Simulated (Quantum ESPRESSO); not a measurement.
## GaAs: electronic free energy of the static lattice less the lowest against volume, fitted and tested on a withheld row

System: GaAs, 1 Ga and 1 As in the cell, space group F-43m. From the study “GaAs (F-43m): a worked LO-TO splitting”.

Method: DFT LDA, scalar-relativistic, plane waves, GBRV ultrasoft pseudopotentials (Quantum ESPRESSO 7.5). Settings shared by all rows: cutoff 50 Ry, 8×8×8 k-mesh, fixed occupations, SCF threshold 1.00e-12 Ry.

Each row is one run; the cell is scaled evenly and the fractional positions agree within 0.0002.

Computed values, one withheld (times on 4 MPI ranks of Arm Neoverse V2, shared host):

```
volume (Å³/atom)  electronic free energy of the static lattice less the lowest (meV/atom)  time
          20.744                                                                    22.17  12 s
          21.406                                                                     5.57  12 s
          22.068                                                                     0.00  12 s
           22.73                                                                        ?  13 s
          23.392                                                                    15.26  14 s
```

**Question.** Choose a law, fit it, and give the withheld electronic free energy of the static lattice less the lowest (volume = 22.73 Å³/atom).

**Law.** Energy against volume follows the Birch–Murnaghan form, which is a polynomial in the Eulerian strain: second order (which fixes B′ at 4), a parabola in t = (V/22.068)^(−2/3) − 1. In symbols, E = c0 + c1 t + c2 t², with electronic free energy of the static lattice less the lowest in meV/atom.

**Fit.** Least squares on 4 rows gives c0 = -0.048623, c1 = 39.2975 and c2 = 11584.2.

```
volume (Å³/atom)          t  computed     fit  computed − fit
          20.744    0.04211     22.17  22.148           0.022
          21.406   0.020512      5.57   5.632          -0.062
          22.068          0      0.00  -0.049           0.049
          23.392  -0.038099     15.26  15.269          -0.009
```

The slope vanishes at t = -0.001696, so the minimum lies at V = 22.068 × (1 + t)^(−3/2) = 22.12 Å³/atom. There B = V d²E/dV² = (4/9)(1 + t)² (d²E/dt²) / V = 74.3 GPa.

**Prediction.** At volume = 22.73 Å³/atom, t = -0.019512, so the law predicts 3.595 meV/atom. The computed value is 3.70 meV/atom, 0.105 above the prediction. The row lies between fitted rows, so this is an interpolation.

[Host names and launcher messages were left out of these logs when they were recorded.]

[Logs are printed without paths, hosts, clocks, repeated set-up lines and the standing remarks that a program may print on its own settings, such as how far it seeks lower states.]

[Hosts, paths, dates, database ids (printed as entryN), source tags and the programs' standing remarks are cut or masked in the printed files.]
